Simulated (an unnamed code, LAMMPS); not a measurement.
# Settings and their price: Na+ BF4- in dimethyl carbonate at 350 K (78 atoms)

Density of this cell: 1.16 g/cm³. The cell holds 78 atoms: 18 C, 18 O, 36 H, 1 B, 4 F and 1 Na. Cell: a = 9.761 Å, b = 9.761 Å, c = 9.761 Å, α = 90.0°, β = 90.0°, γ = 90.0°. 6 dimethyl carbonate, 1 Na+, 1 BF4- placed at random, at 1.16 g/cm³; overlaps pushed apart, then 10 ps at 550 K with stiff harmonic cages for PF6 and BF4 with UFF radii; Joung-Cheatham ions (J. Phys. Chem. B 112, 9020 (2008)); MMFF94 bonds, angles, torsions, charges and radii (Halgren, J. Comput. Chem. 17, 490 (1996)) in harmonic and 12-6 forms; charges of ions scaled by 0.8. Snapshot after 30 ps at 350 K and fixed volume.

Geometry: as built.

Reference run: Kohn-Sham DFT, PBE+D4, PAW (set soft_2), plane waves (unnamed code), cutoff 420 eV, Γ point, fermi-dirac smearing of 0.05 eV.

| Property | Result |
| --- | --- |
| r.m.s. force component | 1.057 eV/Å |
| pressure | 1.226 GPa |
| gap (highest filled to lowest empty level) | 5.26 eV |
| SCF cycles | 10 |
| time | 7.5 s on 4 threads of Arm Neoverse V2, shared host |

Variants, in no order:
A. cutoff 600 eV
B. functional PBE0+D4
C. rPW86 exchange with PBE correlation+rVV10

**Question.** Rank the variants by how far their forces lie from the reference's, least first.

A, C, B.

```csv
variant,"Δ force, r.m.s. (meV/Å)",share of r.m.s. force (%)
A. cutoff 600 eV,4.65,0.440
C. rPW86 exchange with PBE correlation+rVV10,128,12.1
B. functional PBE0+D4,329,31.2
```

[Logs are printed without paths, hosts, clocks, repeated set-up lines and the standing remarks that a program may print on its own settings, such as how far it seeks lower states.]

[Hosts, paths, dates, database ids (printed as entryN), source tags and the programs' standing remarks are cut or masked in the printed files.]

[The MMFF94 radii named for the starting cell were scaled by 0.96; in molecules described by MMFF94, hydrogen bound to N, O or S took a small fixed 12-6 site in their place.]
